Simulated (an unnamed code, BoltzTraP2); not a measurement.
**Carriers in LuCuS2**

Aim: where do the bands of LuCuS2 have their extrema, how heavy are electrons and holes, and what Seebeck coefficient follows?

Method: DFT PBEsol, scalar-relativistic, plane waves, PAW, in the unnamed code.

## 1. The starting structure

It takes space group P3m1 (No. 156, trigonal). Conventional cell: a = 3.830 Å, b = 3.830 Å, c = 6.066 Å, α = 90.00°, β = 90.00°, γ = 120.00°. Nearest to Lu lie 6 S at 2.61 to 2.74 Å. Cu has 4 S at 2.28 to 2.34 Å nearest. Nearest to S lie 1 Cu at 2.28 Å and 3 Lu at 2.61 Å. S has 3 Cu at 2.34 Å and 3 Lu at 2.74 Å nearest. Farther neighbours and most contacts between anions are not listed.

## 2. A first look on a coarse mesh

A coarse mesh with broad smearing shows cheaply whether there is a gap and how far the cell is from rest. The later settings follow from it.

The input, input.yaml:

```yaml
crystal:
  lattice:
    - [3.829952, 0.0, 0.0]
    - [-1.914976, 3.316836, 0.0]
    - [0.0, 0.0, 6.065806]
  atoms:
    - { symbol: Lu, position: [0.333333, 0.666667, 0.002866] }
    - { symbol: Cu, position: [0.666667, 0.333333, 0.397677] }
    - { symbol: S, position: [0.666667, 0.333333, 0.77343] }
    - { symbol: S, position: [0.0, 0.0, 0.269028] }
kpoints:
  mp_grid: { grid: [6, 6, 4] }
hamiltonian:
  xc: pbesol
scf:
  occupations: { method: gaussian, width: 0.1 }
output:
  forces: true
  stress: true
  eigenvalues: true
```

Started as:

```
> dft run input.yaml --threads 2 --pin off --max-ram 5120MiB --backend cpu --events-out ev --progress --plain --runs-dir out
```

Numbers of over 12 decimals in the logs are rounded to 6 here.

Output:

```text
Warning: the atoms were moved onto the symmetric positions of the space group found under crystal.symmetry.tolerance 1.0e-5 (fractional; no operation is sought that the atoms, as they stand in a round, miss by more than twice it, and no atom is moved by as much as it), and the run uses the moved positions. Before a round's move an operation carried an atom to 4.79e-6 Å from where it should land, the largest such dist [...]
Engine: dft, x86_64-unknown-linux-gnu
Pseudopotentials: kind: paw
Pseudopotential: Lu, paw, valence charge 25, recommended cutoff 420 eV (normal), Lu.paw
Pseudopotential: Cu, paw, valence charge 19, recommended cutoff 420 eV (normal), Cu.paw
Pseudopotential: S, paw, valence charge 6, recommended cutoff 420 eV (normal), S.paw
Functional definition: PBEsol
  exchange = pbesol_x
  correlation = pbesol_c
Crystal: 4 atoms, lattice volume = 77.056 Å³
Basis set: ecut = 420 eV, 1497 PW (Γ), exchange–correlation on 54×54×90 points (8 copies of the dense FFT grid, shifted against one another)
Bands: 34, of which v1, the nominal top of the filled ones, is band 28 counted from 1 (27 counted from 0)
Symmetry: 6 space group operations
Space group: P3m1 (ITA 156), of the structure as read, at distance tolerance 4.3e-5 Å
k-points: 24 of 144 (time reversal used)
Non-local potential: Lu, projectors of the file, l = 0: 3, l = 1: 2, l = 2: 2, l = 3: 3
Non-local potential: Cu, projectors of the file, l = 0: 3, l = 1: 2, l = 2: 3, l = 3: 1
Non-local potential: S, projectors of the file, l = 0: 2, l = 1: 2, l = 2: 2
PAW form: soft (Blöchl's): semilocal exchange-correlation on the pseudo side does not see the compensation charge
PAW frozen core: Lu, regenerated for the run's functional, and the local potential with it (the file was generated under x = pbe(κ = 0.804, μ = 0.219515), c = pbe(β = 0.066725))
PAW frozen core: Cu, regenerated for the run's functional, and the local potential with it (the file was generated under x = pbe(κ = 0.804, μ = 0.219515), c = pbe(β = 0.066725))
PAW frozen core: S, regenerated for the run's functional, and the local potential with it (the file was generated under x = pbe(κ = 0.804, μ = 0.219515), c = pbe(β = 0.066725))
PAW one-centre angular grid: Lu, 590 points (default); XC on 64 Gauss nodes
PAW one-centre angular grid: Cu, 590 points (default); XC on 64 Gauss nodes
PAW one-centre angular grid: S, 110 points (default); XC on 64 Gauss nodes
Initial density: superposition of atomic densities (neutral atoms: chi_scale 0, normalization atom), corrected by the library's trained network
Initial wavefunctions: pseudopotential atomic-orbital guess
Functional: x = pbesol(κ = 0.804, μ = 0.123457), c = pbesol(β = 0.046)
SCF iter   1: F=—  HF=-22975.586725 eV  |F-HF|=—  |Δ(HF+E_count)|=         —  Δρ=1.11e-2  dr2=7.82e-2  ethr=1.77e-3  ⟨swp⟩=6.3  Hψ=3998  notcnv=0
preconditioner: auto → Resta (q_TF=auto, 2.587 Å⁻¹)  ε∞=7.4  [insulator: Δε(μ)=1.151 eV  Ē_g=11.365 eV  σ=0.100 eV  W_gap=1.00  n_scr=22 (ndim 8)  ℏωp=28.7 eV  f_vac=0.063  D(μ)=0.00/eV (n_scr^D=0)  ε∞_Penn≈7.4]
SCF iter   2: F=—  HF=-22975.582536 eV  |F-HF|=—  |Δ(HF+E_count)|=   4.19e-3  Δρ=9.84e-3  dr2=5.05e-2  ethr=1.40e-4  ⟨swp⟩=2.6  Hψ=1869  notcnv=0  defer=43
SCF iter   3: F=—  HF=-22975.571119 eV  |F-HF|=—  |Δ(HF+E_count)|=   1.14e-2  Δρ=2.84e-3  dr2=6.19e-3  ethr=9.01e-5  ⟨swp⟩=2.0  Hψ=1499  notcnv=0  defer=19
automatic band count: iteration 3 solves 33 bands in place of 34: the levels show a gap, and the empty bands left out lie too high to hold charge; the band table lists the bands solved (type scf.n_extra_bands for more)
SCF iter   4: F=—  HF=-22975.569922 eV  |F-HF|=—  |Δ(HF+E_count)|=   1.20e-3  Δρ=6.51e-4  dr2=3.71e-4  ethr=1.11e-5  ⟨swp⟩=2.0  Hψ=1575  notcnv=0  defer=14
SCF iter   5: F=—  HF=-22975.569889 eV  |F-HF|=—  |Δ(HF+E_count)|=   3.33e-5  Δρ=3.35e-4  dr2=9.54e-5  ethr=6.62e-7  ⟨swp⟩=2.5  Hψ=1591  notcnv=0
automatic band count: iteration 5 solves 32 bands in place of 33: the levels show a gap, and the empty bands left out lie too high to hold charge; the band table lists the bands solved (type scf.n_extra_bands for more)
SCF iter   6: F=—  HF=-22975.569880 eV  |F-HF|=—  |Δ(HF+E_count)|=   9.09e-6  Δρ=1.08e-4  dr2=1.42e-5  ethr=1.70e-7  ⟨swp⟩=2.0  Hψ=1330  notcnv=0
SCF iter   7: F=—  HF=-22975.569890 eV  |F-HF|=—  |Δ(HF+E_count)|=   1.01e-5  Δρ=9.84e-5  dr2=4.95e-6  ethr=2.53e-8  ⟨swp⟩=2.0  Hψ=1408  notcnv=0
SCF iter   8: F=—  HF=-22975.569891 eV  |F-HF|=—  |Δ(HF+E_count)|=   5.76e-7  Δρ=2.63e-5  dr2=8.36e-7  ethr=8.84e-9  ⟨swp⟩=2.1  Hψ=1389  notcnv=0
SCF iter   9: F=-22975.569891 eV  HF=-22975.569891 eV  |F-HF|=2.65e-8  |Δ(HF+E_count)|=   1.88e-7  Δρ=1.34e-5  dr2=8.58e-8  ethr=1.79e-10  ⟨swp⟩=6.5  Hψ=5025  notcnv=0
SCF 1 converged in 9 iterations: F = -22975.569891 eV  dr2 = 8.58e-8
  greatest PAW one-centre occupation: 1.000 electrons in one spin orbital (limit 2), on the Cu atom at site 1 (counted from 0), in its partial waves of l = 0
SCF converged after 9 iterations
Free energy (F): -22975.569891 eV
Harris-Foulkes:  -22975.569891 eV  (|F-HF|=2.65e-8)
Internal energy: -22975.569891 eV  (E = F + TS)
E sigma→0 (E₀):  -22975.569891 eV
Fermi energy:    11.355661 eV
--- Per-component energies (eV) ---
  E_band       = -491.519661
  E_kinetic    = 936.022359
  E_local      = -13145.416596  (includes V_loc(G=0)·N_el)
  E_nonlocal   = 1037.540723
  E_hartree    = 5675.456610
  E_xc         = -498.975006
  E_vxc        = -549.302443  (∫ρ·V_xc dr)
  E_paw        = -10056.297490  (= ΣΔE_a)
  E_vpaw       = -121.265896  (= ΣTr[D̂ρ^β])
  E_aug_tail   = 0.000291  (compensation charges beyond the density's cutoff)
  E_ewald      = -6925.423050
  E_core_change = 1.522268  (= ΣΔE_core)
  E_smearing   = -0.000000  (= −TS)
  E_closure    = -0.000000  (closes the sum)
  Σ components = -22975.569891   (vs F -22975.569891, Δ=0.00e0)
--- Forces (eV/Å), atoms counted from 1 ---
  atom   1  Lu     0.00000000     0.00000000     0.12507720
  atom   2  Cu     0.00000000    -0.00000000    -0.11076497
  atom   3  S      0.00000000     0.00000000    -0.13920415
  atom   4  S      0.00000000    -0.00000000     0.12483733
  max |Σ_I F_I| component: 5.46e-5 eV/Å
--- Stress (GPa, compression-positive) ---
       -2.024070       0.000000       0.000000
        0.000000      -2.024070       0.000000
        0.000000       0.000000      -2.289515
  P = ⅓ Tr σ = -2.1126 GPa (-21.126 kbar)
--- Band table (eV; the first three rows and the last of 24) ---
  k-point 0: bands = [... 24 lower, 8.6616, 10.5399, 10.7181, 10.7181, 12.4924, 13.3563, 13.3563, 13.3924]
  k-point 1: bands = [... 24 lower, 8.8000, 9.9244, 10.4944, 10.4944, 12.6194, 13.2647, 13.2647, 14.1340]
  k-point 2: bands = [... 24 lower, 8.9736, 9.4891, 10.2429, 10.2429, 12.6568, 13.1959, 13.1959, 14.7024]
  k-point 23: bands = [... 24 lower, 8.6371, 9.0868, 9.2973, 9.3944, 13.4146, 14.0947, 14.3031, 15.7262]
```

Elapsed: 1.9 s, on 2 threads of AMD EPYC 9R45, shared host; peak memory 0.42 GiB; 2.9 s of CPU time.

Numbers from this step:

| Quantity | Value |
| --- | --- |
| free energy | -22975.5699 eV |
| pressure | -2.113 GPa |
| energy per atom | -5743.8925 eV |
| volume per atom | 19.26 Å³ |
| VBM k | 0, 0, 0 |
| CBM k | 0, -0.5, -0.5 |
| gap on the ground-state mesh | 1.278 eV |
| direct gap on the ground-state mesh | 1.774 eV |

Force by atom:

```tsv
atom	x (eV/Å)	y (eV/Å)	z (eV/Å)	size
Lu1	0.000	0.000	0.125	0.125
Cu2	0.000	0.000	-0.111	0.111
S3	0.000	0.000	-0.139	0.139
S4	0.000	0.000	0.125	0.125
```

The cell starts stretched (-2.1 GPa), and the mesh shows a gap of 1.28 eV.

## 3. Relaxing the structure

Band edges move by tens of meV for each per cent of volume, so cell and ions are relaxed before anything is read from the bands.

input.yaml, the sections that differ from step 2:

```yaml
kpoints:
  mp_grid: { grid: [9, 9, 6] }
scf:
  occupations: { method: gaussian, width: 0.02 }
relax:
  adjacent_minimum: "off"
  f_tol: 0.005
  max_steps: 80
  cell: { stress_tol: 0.05 }
# crystal, hamiltonian, output: as in step 2
```

Output:

```text
[...]
Crystal: 4 atoms, lattice volume = 77.056 Å³
Basis set: ecut = 420 eV, 1497 PW (Γ), exchange–correlation on 54×54×90 points (8 copies of the dense FFT grid, shifted against one another)
Bands: 34, of which v1, the nominal top of the filled ones, is band 28 counted from 1 (27 counted from 0)
Symmetry: 6 space group operations
[...]
k-points: 62 of 486 (time reversal used)
[...]
SCF iter   1: F=—  HF=-22975.592343 eV  |F-HF|=—  |Δ(HF+E_count)|=         —  Δρ=1.12e-2  dr2=7.98e-2  ethr=1.77e-3  ⟨swp⟩=6.3  Hψ=10611  notcnv=0
[...]
SCF iter   9: F=-22975.574824 eV  HF=-22975.574824 eV  |F-HF|=1.62e-8  |Δ(HF+E_count)|=   1.24e-7  Δρ=1.20e-5  dr2=7.62e-8  ethr=1.79e-10  ⟨swp⟩=11.4  Hψ=14594  notcnv=0
SCF 1 converged in 9 iterations: F = -22975.574824 eV  dr2 = 7.62e-8
[...]
relax step   1: F+E_penalty+E_count = -22975.57482367 eV  Δ(F+E_penalty+E_count) = +0.000e0 eV  max|allowed force component| = 1.386e-1 eV/Å  Δτ_max = 0.0000 Å  P = -2.135 GPa  Ω = 77.056 Å³  (9 SCF iters, dr2 threshold 1.00e-7 eV, accepted)
Crystal: 4 atoms, lattice volume = 75.251 Å³
Basis set: ecut = 420 eV, 1461 PW (Γ), exchange–correlation on 54×54×90 points (8 copies of the dense FFT grid, shifted against one another)
[...]
iter 1 solved again at ethr=1.47e-4 eV; its pass at ethr=3.10e-3 eV (dr2=8.21e-2 eV) is discarded
[...]
SCF iter   9: F=-22975.588308 eV  HF=-22975.588308 eV  |F-HF|=2.25e-8  |Δ(HF+E_count)|=   3.46e-7  Δρ=1.16e-5  dr2=6.60e-8  ethr=7.14e-10  ⟨swp⟩=10.9  Hψ=14087  notcnv=0
SCF 2 converged in 9 iterations: F = -22975.588308 eV  dr2 = 6.60e-8
relax step   2: F+E_penalty+E_count = -22975.58830818 eV  Δ(F+E_penalty+E_count) = -1.348e-2 eV  max|allowed force component| = 3.191e-1 eV/Å  Δτ_max = 0.0241 Å  P = -0.146 GPa  Ω = 75.251 Å³  energy of the carried Pulay correction = +5.281e-4 eV  (9 SCF iters, dr2 threshold 4.00e-7 eV, accepted)
Crystal: 4 atoms, lattice volume = 74.695 Å³
[...]
SCF iter   7: F=-22975.594843 eV  HF=-22975.594844 eV  |F-HF|=6.98e-8  |Δ(HF+E_count)|=   1.64e-7  Δρ=1.42e-5  dr2=2.53e-7  ethr=7.14e-10  ⟨swp⟩=10.3  Hψ=14114  notcnv=0
SCF 3 converged in 7 iterations: F = -22975.594843 eV  dr2 = 2.53e-7
relax step   3: F+E_penalty+E_count = -22975.59484348 eV  Δ(F+E_penalty+E_count) = -6.535e-3 eV  max|allowed force component| = 1.232e-1 eV/Å  Δτ_max = 0.0304 Å  P = +0.175 GPa  Ω = 74.695 Å³  energy of the carried Pulay correction = +6.935e-4 eV  (7 SCF iters, dr2 threshold 4.00e-7 eV, accepted)
[...]
relax step   4: F+E_penalty+E_count = -22975.59590296 eV  Δ(F+E_penalty+E_count) = -1.059e-3 eV  max|allowed force component| = 4.026e-2 eV/Å  Δτ_max = 0.0189 Å  P = +0.179 GPa  Ω = 74.711 Å³  energy of the carried Pulay correction = +6.887e-4 eV  (7 SCF iters, dr2 threshold 4.00e-7 eV, accepted)
[...]
relax step   5: F+E_penalty+E_count = -22975.59672178 eV  Δ(F+E_penalty+E_count) = -8.188e-4 eV  max|allowed force component| = 8.967e-3 eV/Å  Δτ_max = 0.0017 Å  P = -0.046 GPa  Ω = 74.893 Å³  energy of the carried Pulay correction = +6.343e-4 eV  (6 SCF iters, dr2 threshold 4.00e-7 eV, accepted)
[...]
relax step   6: F+E_penalty+E_count = -22975.59679481 eV  Δ(F+E_penalty+E_count) = -7.303e-5 eV  max|allowed force component| = 9.203e-4 eV/Å  Δτ_max = 0.0018 Å  P = +0.002 GPa  Ω = 74.862 Å³  energy of the carried Pulay correction = +6.435e-4 eV  (6 SCF iters, dr2 threshold 2.98e-8 eV, accepted)
[...]
SCF iter   8: F=-22975.596146 eV  HF=-22975.596146 eV  |F-HF|=0.00e0  |Δ(HF+E_count)|=  1.46e-11  Δρ=1.03e-7  dr2=8.33e-12  ethr=1.00e-12  ⟨swp⟩=6.0  Hψ=10526  notcnv=0
SCF 7 converged in 8 iterations: F = -22975.596146 eV  dr2 = 8.33e-12
relax step   7: F+E_penalty+E_count = -22975.59614591 eV  Δ(F+E_penalty+E_count) = +6.489e-4 eV  max|allowed force component| = 8.754e-4 eV/Å  Δτ_max = 0.0000 Å  P = +0.002 GPa  Ω = 74.862 Å³  stress off target by 7.12e-3 GPa  SCF on the basis re-selected at this cell (its energy is not comparable with the rows above)  (8 SCF iters)
basis re-selected at this cell: Δ(F+E_penalty+E_count) = +6.489e-4 eV, ΔP = -0.000 GPa vs the last step (what re-selecting the basis moved, of the pressure what is left beyond the Pulay correction that the steps carried, after the strain that the cell walked since its last selection, with what the two solves' SCF thresholds leave and, on support functions, any second-order correction that the steps lacked; it is no m [...]
SCF converged after 8 iterations
Free energy (F): -22975.596146 eV
[...]
Internal energy: -22975.596146 eV  (E = F + TS)
E sigma→0 (E₀):  -22975.596146 eV
Fermi energy:    11.802755 eV
[...]
--- Forces (eV/Å), atoms counted from 1 ---
  atom   1  Lu    -0.00000000     0.00000000     0.00087502
  atom   2  Cu     0.00000000    -0.00000000    -0.00084882
  atom   3  S      0.00000000     0.00000000    -0.00055464
  atom   4  S      0.00000000    -0.00000000     0.00052697
  max |Σ_I F_I| component: 1.48e-6 eV/Å
--- Stress (GPa, compression-positive) ---
       -0.000955       0.000000       0.000000
        0.000000      -0.000955       0.000000
        0.000000       0.000000       0.007116
  P = ⅓ Tr σ = 0.0017 GPa (0.017 kbar)
--- Band table (eV; the first three rows and the last of 62) ---
  k-point 0: bands = [... 24 lower, 9.0460, 11.0065, 11.1945, 11.1945, 12.9926, 13.8010, 13.8010, 13.8661, ... 2 higher]
  k-point 1: bands = [... 24 lower, 9.1225, 10.6522, 11.0759, 11.0759, 13.0446, 13.7503, 13.7503, 14.2659, ... 2 higher]
  k-point 2: bands = [... 24 lower, 9.2935, 10.1134, 10.8243, 10.8243, 13.0757, 13.6695, 13.6695, 14.9203, ... 2 higher]
  k-point 61: bands = [... 24 lower, 8.9365, 9.3808, 9.5987, 9.7629, 13.8435, 14.6055, 14.7897, 16.3463, ... 2 higher]
--- Relaxed structure (6 steps of the walk, 6 accepted, 1 SCFs on fresh bases) ---
  F+E_penalty+E_count = -22975.59614591 eV   max|allowed force component| = 8.754e-4 eV/Å   (the final SCF, on the basis selected at the relaxed cell)
  cell:  # Å, volume = 74.8624 Å³
    - [3.799102, 0, -5.8620065595667275e-18]
    - [-1.899551, 3.290119, 2.9310032797833468e-18]
    - [-9.28413544065284e-18, 0, 5.989230]
  atoms:
    - { symbol: Lu, position: [0.333333, 0.666667, 0.00529068] }
    - { symbol: Cu, position: [0.666667, 0.333333, 0.392473] }
    - { symbol: S, position: [0.666667, 0.333333, 0.770820] }
    - { symbol: S, position: [6.539471744758679e-17, -2.775557561562891e-17, 0.274417] }
```

Elapsed: 20 s, on 2 threads; peak memory 0.52 GiB; 40 s of CPU time.

Step by step:

```tsv
step	energy less that of the first step (eV)	largest force component (eV/Å)	pressure (GPa)	volume (Å³)
1	0.0000	0.1386	-2.14	77.06
2	-0.0135	0.3191	-0.15	75.25
3	-0.0200	0.1232	0.17	74.69
4	-0.0211	0.0403	0.18	74.71
5	-0.0219	0.0090	-0.05	74.89
6	-0.0220	0.0009	0.00	74.86
7*	-0.0213	0.0009	0.00	74.86
```

Relaxation steps marked * repeat the geometry before them on a plane-wave basis chosen anew for their cell, so energy and pressure can jump there.

The run keeps the 6 symmetry operations that it works with, so distortions that break them were not tested.

```tsv
conventional cell, symmetrised	before	after	change
a (Å)	3.830	3.799	-0.8 %
b (Å)	3.830	3.799	-0.8 %
c (Å)	6.066	5.989	-1.3 %
volume (Å³/atom)	19.26	18.72	-2.8 %
```

The atoms that moved most (Å, as changes of fractional coordinates times the final cell):

```tsv
atom	dx	dy	dz	length
S4	0.000	0.000	0.032	0.032
Cu2	0.000	0.000	-0.031	0.031
S3	0.000	0.000	-0.016	0.016
Lu1	0.000	0.000	0.015	0.015
```

This step gave:

| Quantity | Value |
| --- | --- |
| free energy | -22975.5961 eV |
| pressure | 0.001735 GPa |
| energy per atom | -5743.8990 eV |
| volume per atom | 18.72 Å³ |
| CBM k | 0, 0.4444, -0.5 |
| gap on the ground-state mesh | 1.217 eV |
| direct gap on the ground-state mesh | 1.798 eV |

The relaxation ends with a largest force component of 8.8e-4 eV/Å and a pressure of 0.00 GPa.

## 4. Tighter thresholds

The runs that follow take small differences, which need a base closer to rest than an ordinary relaxation gives.

The input, input.yaml:

```yaml
crystal:
  lattice:
    - [3.7991017424, 0.0, 0.0]
    - [-1.8995508712, 3.2901186205, 0.0]
    - [0.0, 0.0, 5.9892302189]
  atoms:
    - { symbol: Lu, position: [0.3333333333, 0.6666666667, 0.0052906783] }
    - { symbol: Cu, position: [0.6666666667, 0.3333333333, 0.3924733493] }
    - { symbol: S, position: [0.6666666667, 0.3333333333, 0.7708199737] }
    - { symbol: S, position: [0.0, 0.0, 0.2744169988] }
kpoints:
  mp_grid: { grid: [9, 9, 6] }
hamiltonian:
  xc: pbesol
scf:
  occupations: { method: fixed }
output:
  forces: true
  stress: true
  eigenvalues: true
relax:
  adjacent_minimum: "off"
  f_tol: 0.001
  max_steps: 60
  cell: { stress_tol: 0.01 }
```

Output:

```text
[...]
Crystal: 4 atoms, lattice volume = 74.862 Å³
Basis set: ecut = 420 eV, 1461 PW (Γ), exchange–correlation on 54×54×90 points (8 copies of the dense FFT grid, shifted against one another)
Bands: 34, of which v1, the nominal top of the filled ones, is band 28 counted from 1 (27 counted from 0)
Symmetry: 6 space group operations
[...]
k-points: 62 of 486 (time reversal used)
[...]
cell:  # Å, volume = 74.8624 Å³
    - [3.799102, 0.0, 0.0]
    - [-1.899551, 3.290119, 0.0]
    - [0.0, 0.0, 5.9892302189]
  atoms:
    - { symbol: Lu, position: [0.333333, 0.666667, 0.00529068] }
    - { symbol: Cu, position: [0.666667, 0.333333, 0.392473] }
    - { symbol: S, position: [0.666667, 0.333333, 0.770820] }
    - { symbol: S, position: [-3.2381504885438934e-17, -1.8503717076008884e-17, 0.274417] }
[key lines of the parts left out:]
SCF converged after 9 iterations
Free energy (F): -22975.596146 eV
Fermi energy:    11.194498 eV
P = ⅓ Tr σ = 0.0017 GPa (0.017 kbar)
```

Wall time 6.3 s (2 threads); peak memory 0.51 GiB; 12 s of CPU time.

Little changed from the start: no atom moved by 0.005 Å and no cell edge by 0.1 %.

Numbers from this step:

* pressure: 0.001737 GPa

[end of part 1 of 3]

[Launcher and loader lines and one remark on files are left out of these logs.]

[Logs are printed without paths, hosts, clocks, repeated set-up lines and the standing remarks that a program may print on its own settings, such as how far it seeks lower states.]

[Hosts, paths, dates, database ids (printed as entryN), source tags and the programs' standing remarks are cut or masked in the printed files.]
